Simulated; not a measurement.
# Bands, cutoff and cost in G0W0 for ZrO2 (P2_1/c)

Aim: see how the G0W0 gap of ZrO2 (P2_1/c) on PBE moves with empty bands and screening cutoff, and what each rung costs.

Main program and level: unnamed code; G0W0 on PBE, plane waves, PAW; PAW set soft_1.

## Step 1: Set-up

Symmetry: P2_1/c, No. 14, monoclinic system. Conventional cell: a = 5.146 Å, b = 5.208 Å, c = 5.315 Å, α = 90.00°, β = 99.25°, γ = 90.00°. Nearest to Zr lie 7 O at 2.05 to 2.27 Å. Nearest to O lie 3 Zr at 2.05 to 2.16 Å. Nearest to O lie 4 Zr at 2.15 to 2.27 Å. Farther neighbours and most contacts between anions are not listed.

The cell and positions come from the Crystallography Open Database and are kept as given unless a step says otherwise.

## Step 2: 126 empty bands, screening to 54 eV

G0W0 replaces the xc potential by the self-energy, built once from these orbitals. Only a window of levels is corrected, while the sums run over the empty bands that the input names. This step takes PAW set soft_1 files.

Input file input.yaml:

```yaml
crystal:
  lattice:
    - [5.1462, 0.0, 0.0]
    - [0.0, 5.2082, 0.0]
    - [-0.8543355407, 0.0, 5.2463940982]
  atoms:
    - { symbol: Zr, position: [0.2754, 0.0395, 0.2083] }
    - { symbol: Zr, position: [0.7246, 0.5395, 0.2917] }
    - { symbol: Zr, position: [0.7246, 0.9605, 0.7917] }
    - { symbol: Zr, position: [0.2754, 0.4605, 0.7083] }
    - { symbol: O, position: [0.07, 0.3317, 0.3447] }
    - { symbol: O, position: [0.93, 0.8317, 0.1553] }
    - { symbol: O, position: [0.93, 0.6683, 0.6553] }
    - { symbol: O, position: [0.07, 0.1683, 0.8447] }
    - { symbol: O, position: [0.4496, 0.7569, 0.4792] }
    - { symbol: O, position: [0.5504, 0.2569, 0.0208] }
    - { symbol: O, position: [0.5504, 0.2431, 0.5208] }
    - { symbol: O, position: [0.4496, 0.7431, 0.9792] }
kpoints:
  mp_grid: { grid: [4, 4, 4] }
hamiltonian:
  xc: pbe
  pseudopotentials: { kind: paw, paw: { folder: soft_1 } }
scf:
  occupations: { method: fixed }
gw:
  n_empty_bands: 126
  ecut_chi: 54
  qp_bands: [v4, c4]
  qp_kpoints: band_edges
  screening: { model: contour_deformation }
```

Launch:

```
$ dft run input.yaml --threads 3 --pin off --max-ram 92160MiB --backend cuda --events-out ev --progress --plain --runs-dir out --devices 1 --max-vram 13GiB
```

Numbers of over 12 decimals in the logs are rounded to 6 here.

Log:

```text
GPUs: using 1 of 1 available (devices: 1).
Engine: dft, x86_64-unknown-linux-gnu
Pseudopotentials: kind: paw
Pseudopotential: Zr, paw, valence charge 12, recommended cutoff 420 eV (normal), soft_1/Zr.paw
Pseudopotential: O, paw, valence charge 6, recommended cutoff 420 eV (normal), soft_1/O.paw
Functional definition: PBE
  parameter kappa = 0.804
  parameter beta = 0.066725
  exchange = pbe_x(kappa = kappa, mu = beta*pi^2/3)
  correlation = pbe_c(beta = beta)
device memory: the entry about to start is reckoned to put 2.7 GiB on a device that reports 43.7 GiB free (of which the cap on the GPU budget leaves the run 13.0 GiB)
GPU FFT provider: cuFFT
GPU libraries: cuBLAS 13.8.2, cuFFT 12.4.0, cuSOLVER 12.3.4
Crystal: 12 atoms, lattice volume = 140.616 Å³
Basis set: ecut = 420 eV, 2751 PW (Γ)
Bands: 60, of which v1, the nominal top of the filled ones, is band 48 counted from 1 (47 counted from 0)
Symmetry: 4 space group operations
Space group: P21/c (ITA 14), of the structure as read, at distance tolerance 5.2e-5 Å
k-points: 30 of 64
Non-local potential: Zr, projectors of the file, l = 0: 3, l = 1: 2, l = 2: 2, l = 3: 1
Non-local potential: O, projectors of the file, l = 0: 2, l = 1: 2, l = 2: 1
PAW form: soft (Blöchl's): semilocal exchange-correlation on the pseudo side does not see the compensation charge
PAW one-centre angular grid: Zr, 590 points (default); XC on 64 Gauss nodes
PAW one-centre angular grid: O, 110 points (default); XC on 64 Gauss nodes
Initial density: superposition of atomic densities (chi_scale 0.1, normalization cell, long waves kept (reshape's long-wave potential 0.02 eV rms))
Initial wavefunctions: pseudopotential atomic-orbital guess
GPU buffer pool allocated for 46656 grid points (all kernels)
GPU transforms: local potential and band sums: pruned to the plane-wave sphere, on 36×36×36
Functional: x = pbe(κ = 0.804, μ = 0.219515), c = pbe(β = 0.066725)
SCF iter   1: F=—  HF=-21296.696023 eV  |F-HF|=—  |Δ(HF+E_count)|=         —  Δρ=5.71e-2  dr2=4.53e0  ethr=3.10e-3  ⟨swp⟩=4.4  Hψ=6107  notcnv=0  defer=237
preconditioner: auto → Resta (q_TF=auto, 2.560 Å⁻¹)  ε∞=4.0  [insulator: Δε(μ)=3.741 eV  Ē_g=16.859 eV  n_scr=34 (ndim 8)  ℏωp=29.4 eV  f_vac=0.000  ε∞_Penn≈4.0]
SCF iter   2: F=—  HF=-21296.262210 eV  |F-HF|=—  |Δ(HF+E_count)|=   4.34e-1  Δρ=3.30e-2  dr2=1.25e0  ethr=3.10e-3  ⟨swp⟩=2.1  Hψ=2808  notcnv=0  defer=283
SCF iter   3: F=—  HF=-21296.242068 eV  |F-HF|=—  |Δ(HF+E_count)|=   2.01e-2  Δρ=1.57e-2  dr2=4.24e-1  ethr=1.30e-3  ⟨swp⟩=2.0  Hψ=2414  notcnv=0  defer=284
SCF iter   4: F=—  HF=-21296.197583 eV  |F-HF|=—  |Δ(HF+E_count)|=   4.45e-2  Δρ=3.52e-3  dr2=1.52e-2  ethr=4.42e-4  ⟨swp⟩=2.0  Hψ=2964  notcnv=0  defer=299
SCF iter   5: F=—  HF=-21296.211769 eV  |F-HF|=—  |Δ(HF+E_count)|=   1.42e-2  Δρ=2.44e-3  dr2=6.93e-3  ethr=1.58e-5  ⟨swp⟩=2.9  Hψ=2692  notcnv=0  defer=300
SCF iter   6: F=—  HF=-21296.211136 eV  |F-HF|=—  |Δ(HF+E_count)|=   6.33e-4  Δρ=5.41e-4  dr2=3.75e-4  ethr=7.22e-6  ⟨swp⟩=2.0  Hψ=2640  notcnv=0  defer=300
SCF iter   7: F=—  HF=-21296.211638 eV  |F-HF|=—  |Δ(HF+E_count)|=   5.01e-4  Δρ=1.11e-4  dr2=1.56e-5  ethr=3.90e-7  ⟨swp⟩=2.3  Hψ=2709  notcnv=0  defer=300
SCF iter   8: F=—  HF=-21296.211660 eV  |F-HF|=—  |Δ(HF+E_count)|=   2.23e-5  Δρ=2.20e-5  dr2=6.83e-7  ethr=1.63e-8  ⟨swp⟩=2.1  Hψ=2747  notcnv=0  defer=185
SCF iter   9: F=-21296.211661 eV  HF=-21296.211661 eV  |F-HF|=1.73e-8  |Δ(HF+E_count)|=   1.25e-6  Δρ=4.58e-6  dr2=2.59e-8  ethr=1.04e-10  ⟨swp⟩=12.4  Hψ=7645  notcnv=0
SCF 1 converged in 9 iterations: F = -21296.211661 eV  dr2 = 2.59e-8
  greatest PAW one-centre occupation: 0.997 electrons in one spin orbital (limit 2), on the Zr atom at site 2 (counted from 0), in its partial waves of l = 0
device memory: the entry about to start is reckoned to put 2.6 GiB (of the 3.0 GiB reckoned in all, the device holds 0.4 GiB already) on a device that reports 44.4 GiB free (of which the cap on the GPU budget leaves the run 12.7 GiB)
NSCF: frozen V_eff on 30 k-points, pencils in batches of 32, up to order 240
the band table was solved once the SCF had ended and its energy, with any forces and stress, was formed, with the checks that follow a solve (6638 applications of the Hamiltonian). They found nothing against the state; the energy, forces and stress were not computed again (output.eigenvalues in the input reference)
device memory: the entry about to start is reckoned to put 4.2 GiB on a device that reports 43.3 GiB free (of which the cap on the GPU budget leaves the run 13.0 GiB)
NSCF: frozen V_eff on 30 k-points
G₀W₀ screening: q 1/30
[... further progress lines ...]
device memory: the entry about to start is reckoned to put 0.7 GiB on a device that reports 34.7 GiB free (of which the cap on the GPU budget leaves the run 13.0 GiB)
NSCF: frozen V_eff on 1 k-points
device memory: the entry about to start is reckoned to put 0.7 GiB on a device that reports 34.6 GiB free (of which the cap on the GPU budget leaves the run 13.0 GiB)
NSCF: frozen V_eff on 1 k-points
SCF converged after 9 iterations
Free energy (F): -21296.211661 eV
Harris-Foulkes:  -21296.211661 eV  (|F-HF|=1.73e-8)
Internal energy: -21296.211661 eV  (E = F + TS)
E sigma→0 (E₀):  -21296.211661 eV
Fermi energy:    10.461781 eV
--- Per-component energies (eV) ---
  E_band       = -365.595193
  E_kinetic    = 2625.155557
  E_local      = -4966.003226  (includes V_loc(G=0)·N_el)
  E_nonlocal   = 705.911309
  E_hartree    = 1732.316232
  E_xc         = -1200.602670
  E_vxc        = -1473.833864  (∫ρ·V_xc dr)
  E_paw        = -13155.150973  (= ΣΔE_a)
  E_vpaw       = -721.467477  (= ΣTr[D̂ρ^β])
  E_aug_tail   = 0.006132  (compensation charges beyond the density's cutoff)
  E_ewald      = -7037.844022
  E_smearing   = -0.000000  (= −TS)
  E_closure    = 0.000000  (closes the sum)
  Σ components = -21296.211661   (vs F -21296.211661, Δ=0.00e0)
--- Band table (eV; the first three rows and the last of 30) ---
  k-point 0: bands = [... 44 lower, 9.8780, 9.9885, 10.2781, 10.4618, 14.5275, 14.8675, 15.1671, 15.4393, ... 8 higher]
  k-point 1: bands = [... 44 lower, 9.8417, 9.9321, 10.1104, 10.2337, 14.6009, 14.8897, 14.9372, 15.3152, ... 8 higher]
  k-point 2: bands = [... 44 lower, 9.7559, 9.7559, 10.0186, 10.0186, 14.7688, 14.7688, 15.0243, 15.0243, ... 8 higher]
  k-point 29: bands = [... 44 lower, 9.4772, 9.4772, 9.7870, 9.7870, 14.6255, 14.6255, 15.1447, 15.1447, ... 8 higher]
--- G₀W₀: contour deformation, 6 samples at zero and on the imaginary axis and 1 off it, 64 q-points, 126 empty bands' worth ---
  eigenvalues of the whole cell's RPA ε∞ on this k-mesh (on a slab, of 1 + 4πα/V) = 4.8141, 5.2706, 5.2746; static W/v taken at q = 0 is 0.195397
  gw.qp_kpoints: band_edges: 25 of 30 stored k-points solved, in 1 pass; an edge of the gap read off the rows below is read off those points alone
    valence top: of the k-points left out ik 17 came nearest to being solved in a further pass, in band 47 (counted from 1, as in the quasiparticle table): it holds the edge there only if its correction is more favourable than any solved in that band by at least 0.504 eV; those differ by 0.106 eV
    conduction bottom: of the k-points left out ik 28 came nearest to being solved in a further pass, in band 49 (counted from 1, as in the quasiparticle table): it holds the edge there only if its correction is more favourable than any solved in that band by at least 0.507 eV; those differ by 0.168 eV
    ik  band        ε_KS         Σx   Σc(E_QP)       V_xc       Z   E_QP_lin       E_QP  E_QP is
     0    45      9.8780   -25.6710     4.8576   -20.6469  0.7640     9.7112     9.7115  root
     0    46      9.9885   -26.3085     4.8919   -21.2845  0.7698     9.8562     9.8565  root
     0    47     10.2781   -26.3860     4.9226   -21.3408  0.7685    10.1554    10.1557  root
     0    48     10.4618   -25.7763     4.9716   -20.6171  0.7596    10.2737    10.2742  root
     0    49     14.5275   -10.2226    -4.6637   -16.2239  0.8112    15.8847    15.8651  root
     0    50     14.8675   -10.9812    -4.9755   -17.4989  0.8039    16.4391    16.4097  root
     0    51     15.1671   -11.2749    -4.7118   -17.4652  0.8006    16.6728    16.6456  root
     0    52     15.4393   -11.2875    -5.0824   -17.9364  0.7944    17.0401    17.0058  root
     1    45      9.8417   -25.4814     4.9426   -20.2881  0.7609     9.5902     9.5910  root
     1    46      9.9321   -26.4288     4.9338   -21.3563  0.7701     9.7931     9.7934  root
     1    47     10.1104   -26.1455     4.9269   -21.0608  0.7663     9.9523     9.9526  root
     1    48     10.2337   -25.5003     4.9284   -20.3607  0.7599    10.0219    10.0225  root
     1    49     14.6009   -10.7354    -4.6004   -16.7176  0.8082    16.0038    15.9826  root
     1    50     14.8897   -11.1190    -4.9425   -17.6067  0.8028    16.4646    16.4348  root
     1    51     14.9372   -11.4337    -4.6196   -17.5285  0.8010    16.4385    16.4124  root
     1    52     15.3152   -11.4441    -5.0312   -18.0553  0.7954    16.9291    16.8952  root
     2    45      9.7559   -26.3629     4.9854   -21.2098  0.7686     9.5880     9.5884  root
     2    46      9.7559   -26.3629     4.9854   -21.2098  0.7686     9.5880     9.5884  root
     2    47     10.0186   -25.6526     4.9306   -20.5056  0.7622     9.8015     9.8021  root
     2    48     10.0186   -25.6526     4.9306   -20.5056  0.7622     9.8015     9.8021  root
     2    49     14.7688   -11.4780    -4.5228   -17.4487  0.8024    16.2409    16.2166  root
     2    50     14.7688   -11.4780    -4.5228   -17.4487  0.8024    16.2409    16.2166  root
     2    51     15.0243   -11.2178    -4.9549   -17.7246  0.8005    16.6068    16.5762  root
     2    52     15.0243   -11.2178    -4.9549   -17.7246  0.8005    16.6068    16.5762  root
[...]
29    45      9.4772   -25.4427     4.8377   -20.3790  0.7646     9.2505     9.2512  root
    29    46      9.4772   -25.4427     4.8377   -20.3790  0.7646     9.2505     9.2512  root
    29    47      9.7870   -25.9167     4.9703   -20.7292  0.7641     9.5691     9.5697  root
    29    48      9.7870   -25.9167     4.9703   -20.7292  0.7641     9.5691     9.5697  root
    29    49     14.6255   -11.1586    -4.4884   -17.0481  0.8049    16.0485    16.0265  root
    29    50     14.6255   -11.1586    -4.4884   -17.0481  0.8049    16.0485    16.0265  root
    29    51     15.1447   -11.0425    -4.7891   -17.3201  0.8033    16.6600    16.6331  root
    29    52     15.1447   -11.0425    -4.7891   -17.3201  0.8033    16.6600    16.6331  root
```

Run time: 33 s. Hardware: 1 × NVIDIA H100 80GB HBM3 (shared by 6 runs) with 3 threads of AMD EPYC 7R13 (Zen 3), shared host; peak memory 1.4 GiB; 37 s of CPU time.

Reading the cycles: dr2 is the Hartree energy of the density residual (eV), the measure of convergence; HF is the Harris–Foulkes estimate of the energy, which meets the free energy F at convergence.

This step gave:

```yaml
bands_summed: 174
rpa_eps_infinity_on_this_mesh_eigenvalues: 4.814, 5.271, 5.275
plane_waves_in_the_screening_matrix: 119
q_points_in_the_mesh: 64
g0w0_gap_on_the_mesh: 5.284 eV
k_of_the_valence_top: 0, 0, 0
k_of_the_conduction_bottom: -0.5, 0, 0
starting_gap_on_the_mesh: 3.712 eV
z_at_the_valence_top: 0.7596
z_at_the_conduction_bottom: 0.8094
least_direct_g0w0_gap_on_the_computed_points: 5.371 eV
```

The gap on the mesh goes from 3.71 eV to 5.28 eV, a correction of +1.57 eV. Between the two edge states, bare exchange in place of the xc potential would open the gap by 10.97 eV, and correlation takes back 9.40 eV.

## Step 3: 358 empty bands, screening to 108 eV

Bands and screening cutoff are moved together, since each hides the error of the other.

input.yaml: that of step 2 with these lines changed.

```diff
@@ -26,4 +26,4 @@
 gw:
-  n_empty_bands: 126
-  ecut_chi: 54
+  n_empty_bands: 358
+  ecut_chi: 108
   qp_bands: [v4, c4]
```

Log:

```text
GPUs: using 1 of 1 available (devices: 1).
[...]
GPU FFT provider: cuFFT
GPU libraries: cuBLAS 13.8.2, cuFFT 12.4.0, cuSOLVER 12.3.4
Crystal: 12 atoms, lattice volume = 140.616 Å³
Basis set: ecut = 420 eV, 2751 PW (Γ)
Bands: 60, of which v1, the nominal top of the filled ones, is band 48 counted from 1 (47 counted from 0)
Symmetry: 4 space group operations
[...]
k-points: 30 of 64
[...]
GPU buffer pool allocated for 46656 grid points (all kernels)
[...]
SCF iter   1: F=—  HF=-21296.696023 eV  |F-HF|=—  |Δ(HF+E_count)|=         —  Δρ=5.71e-2  dr2=4.53e0  ethr=3.10e-3  ⟨swp⟩=4.4  Hψ=6107  notcnv=0  defer=237
[...]
SCF iter   9: F=-21296.211661 eV  HF=-21296.211661 eV  |F-HF|=1.73e-8  |Δ(HF+E_count)|=   1.25e-6  Δρ=4.58e-6  dr2=2.59e-8  ethr=1.04e-10  ⟨swp⟩=12.4  Hψ=7645  notcnv=0
SCF 1 converged in 9 iterations: F = -21296.211661 eV  dr2 = 2.59e-8
[...]
NSCF: frozen V_eff on 30 k-points, pencils in batches of 32, up to order 240
[...]
NSCF: frozen V_eff on 30 k-points
G₀W₀ screening: q 1/30
[... further progress lines ...]
[...]
SCF converged after 9 iterations
Free energy (F): -21296.211661 eV
[...]
Internal energy: -21296.211661 eV  (E = F + TS)
E sigma→0 (E₀):  -21296.211661 eV
Fermi energy:    10.461781 eV
[...]
--- Band table (eV; the first three rows and the last of 30) ---
  k-point 0: bands = [... 44 lower, 9.8780, 9.9885, 10.2781, 10.4618, 14.5275, 14.8675, 15.1671, 15.4393, ... 8 higher]
  k-point 1: bands = [... 44 lower, 9.8417, 9.9321, 10.1104, 10.2337, 14.6009, 14.8897, 14.9372, 15.3152, ... 8 higher]
  k-point 2: bands = [... 44 lower, 9.7559, 9.7559, 10.0186, 10.0186, 14.7688, 14.7688, 15.0243, 15.0243, ... 8 higher]
  k-point 29: bands = [... 44 lower, 9.4772, 9.4772, 9.7870, 9.7870, 14.6255, 14.6255, 15.1447, 15.1447, ... 8 higher]
[...]
0    45      9.8780   -25.6710     4.5748   -20.6469  0.7564     9.4262     9.4288  root
     0    46      9.9885   -26.3085     4.5899   -21.2845  0.7625     9.5521     9.5543  root
     0    47     10.2781   -26.3860     4.6298   -21.3408  0.7609     9.8607     9.8627  root
     0    48     10.4618   -25.7763     4.7233   -20.6171  0.7505    10.0235    10.0259  root
     0    49     14.5275   -10.2226    -5.0489   -16.2239  0.8065    15.4895    15.4800  root
     0    50     14.8675   -10.9812    -5.4070   -17.4989  0.7986    15.9928    15.9782  root
     0    51     15.1671   -11.2749    -5.1188   -17.4652  0.7949    16.2523    16.2386  root
     0    52     15.4393   -11.2875    -5.5063   -17.9364  0.7886    16.5994    16.5819  root
[...]
29    49     14.6255   -11.1586    -4.8801   -17.0481  0.7994    15.6458    15.6349  root
    29    50     14.6255   -11.1586    -4.8801   -17.0481  0.7994    15.6458    15.6349  root
    29    51     15.1447   -11.0425    -5.2053   -17.3201  0.7977    16.2304    16.2170  root
    29    52     15.1447   -11.0425    -5.2053   -17.3201  0.7977    16.2304    16.2170  root
```

Wall time 78 s (1 × NVIDIA H100 80GB HBM3 (shared by 6 runs) with 3 threads); peak memory 2.2 GiB.

Numbers from this step:

```yaml
bands_summed: 406
rpa_eps_infinity_on_this_mesh_eigenvalues: 4.745, 5.199, 5.200
plane_waves_in_the_screening_matrix: 363
q_points_in_the_mesh: 64
g0w0_gap_on_the_mesh: 5.138 eV
k_of_the_valence_top: 0, 0, 0
k_of_the_conduction_bottom: -0.5, 0, 0
starting_gap_on_the_mesh: 3.712 eV
z_at_the_valence_top: 0.7505
z_at_the_conduction_bottom: 0.8041
least_direct_g0w0_gap_on_the_computed_points: 5.223 eV
```

Against the run with 4×4×4 mesh, 126 empty bands, screening to 54 eV, PAW set soft_1 files, the gap moves by −0.15 eV.

## Step 4: 771 empty bands, screening to 180 eV

input.yaml: that of step 3 with these lines changed.

```diff
@@ -26,4 +26,4 @@
 gw:
-  n_empty_bands: 358
-  ecut_chi: 108
+  n_empty_bands: 771
+  ecut_chi: 180.0
   qp_bands: [v4, c4]
```

Log:

```text
GPUs: using 1 of 1 available (devices: 1).
[...]
GPU FFT provider: cuFFT
GPU libraries: cuBLAS 13.8.2, cuFFT 12.4.0, cuSOLVER 12.3.4
Crystal: 12 atoms, lattice volume = 140.616 Å³
Basis set: ecut = 420 eV, 2751 PW (Γ)
Bands: 60, of which v1, the nominal top of the filled ones, is band 48 counted from 1 (47 counted from 0)
Symmetry: 4 space group operations
[...]
k-points: 30 of 64
[...]
0    52     15.4393   -11.2875    -5.6844   -17.9364  0.7867    16.4160    16.4038  root
[...]
29    49     14.6255   -11.1586    -5.0534   -17.0481  0.7977    15.4689    15.4616  root
    29    50     14.6255   -11.1586    -5.0534   -17.0481  0.7977    15.4689    15.4616  root
    29    51     15.1447   -11.0425    -5.3794   -17.3201  0.7960    16.0521    16.0429  root
    29    52     15.1447   -11.0425    -5.3794   -17.3201  0.7960    16.0521    16.0429  root
[key lines of the parts left out:]
SCF converged after 9 iterations
Free energy (F): -21296.211661 eV
Fermi energy:    10.461781 eV
```

It took 3 min on 1 × NVIDIA H100 80GB HBM3 (shared by 6 runs) with 3 threads; peak memory 4.6 GiB.

This step gave:

```yaml
bands_summed: 819
rpa_eps_infinity_on_this_mesh_eigenvalues: 4.718, 5.162, 5.172
plane_waves_in_the_screening_matrix: 771
g0w0_gap_on_the_mesh: 5.204 eV
k_of_the_valence_top: 0, 0, 0
k_of_the_conduction_bottom: -0.5, 0, 0
starting_gap_on_the_mesh: 3.712 eV
least_direct_g0w0_gap_on_the_computed_points: 5.286 eV
```

Against the run with 4×4×4 mesh, 358 empty bands, screening to 108 eV, PAW set soft_1 files, the gap moves by +0.07 eV.

## Step 5: Changing the k mesh: 2×2×2 mesh, 358 empty bands, screening to 108 eV, PAW set soft_1 files

Only the mesh changes. It samples the long-range screening, which converges on its own terms. Bands and cutoff differ from the step before, so it is read against an earlier run that matches them.

input.yaml: that of step 4 with these lines changed.

```diff
@@ -19,3 +19,3 @@
 kpoints:
-  mp_grid: { grid: [4, 4, 4] }
+  mp_grid: { grid: [2, 2, 2] }
 hamiltonian:
@@ -26,4 +26,4 @@
 gw:
-  n_empty_bands: 771
-  ecut_chi: 180.0
+  n_empty_bands: 358
+  ecut_chi: 108
   qp_bands: [v4, c4]
```

Log:

```text
GPUs: using 1 of 1 available (devices: 1).
[...]
GPU FFT provider: cuFFT
GPU libraries: cuBLAS 13.8.2, cuFFT 12.4.0, cuSOLVER 12.3.4
Crystal: 12 atoms, lattice volume = 140.616 Å³
Basis set: ecut = 420 eV, 2751 PW (Γ)
Bands: 60, of which v1, the nominal top of the filled ones, is band 48 counted from 1 (47 counted from 0)
Symmetry: 4 space group operations
[...]
k-points: 8
[...]
0    52     15.4401   -11.2439    -5.5533   -17.9357  0.7876    16.5961    16.5786  root
[...]
7    49     14.6267   -11.1047    -4.9415   -17.0485  0.7980    15.6399    15.6290  root
     7    50     14.6267   -11.1047    -4.9415   -17.0485  0.7980    15.6399    15.6290  root
     7    51     15.1454   -10.9815    -5.2710   -17.3192  0.7962    16.2257    16.2121  root
     7    52     15.1454   -10.9815    -5.2710   -17.3192  0.7962    16.2257    16.2121  root
[key lines of the parts left out:]
SCF converged after 9 iterations
Free energy (F): -21296.179672 eV
Fermi energy:    10.467062 eV
```

It took 17 s on 1 × NVIDIA H100 80GB HBM3 (shared by 6 runs) with 3 threads; peak memory 1.3 GiB; 18 s of CPU time.

This step gave:

* bands summed: 406
* RPA ε∞ on this mesh (eigenvalues): 4.817, 5.240, 5.249
* plane waves in the screening matrix: 363
* G0W0 gap on the mesh: 5.134 eV
* k of the valence top: 0, 0, 0
* k of the conduction bottom: -0.5, 0, 0
* starting gap on the mesh: 3.707 eV
* least direct G0W0 gap on the computed points: 5.220 eV

Against the run with 4×4×4 mesh, 358 empty bands, screening to 108 eV, PAW set soft_1 files, the gap moves by −0.003 eV.

[end of part 1 of 2]

[Paths, hosts, dates, memory and timing lines, banners, echoed tables and standing remarks are left out of the program output.]

[Logs are printed without paths, hosts, clocks, repeated set-up lines and the standing remarks that a program may print on its own settings, such as how far it seeks lower states.]

[Runs of the session that timed out or met a known fault of the program may be left out.]

[Cells called generated may have been cut or substituted from an entry of the Crystallography Open Database or the Materials Project.]

[Hosts, paths, dates, database ids (printed as entryN), source tags and the programs' standing remarks are cut or masked in the printed files.]
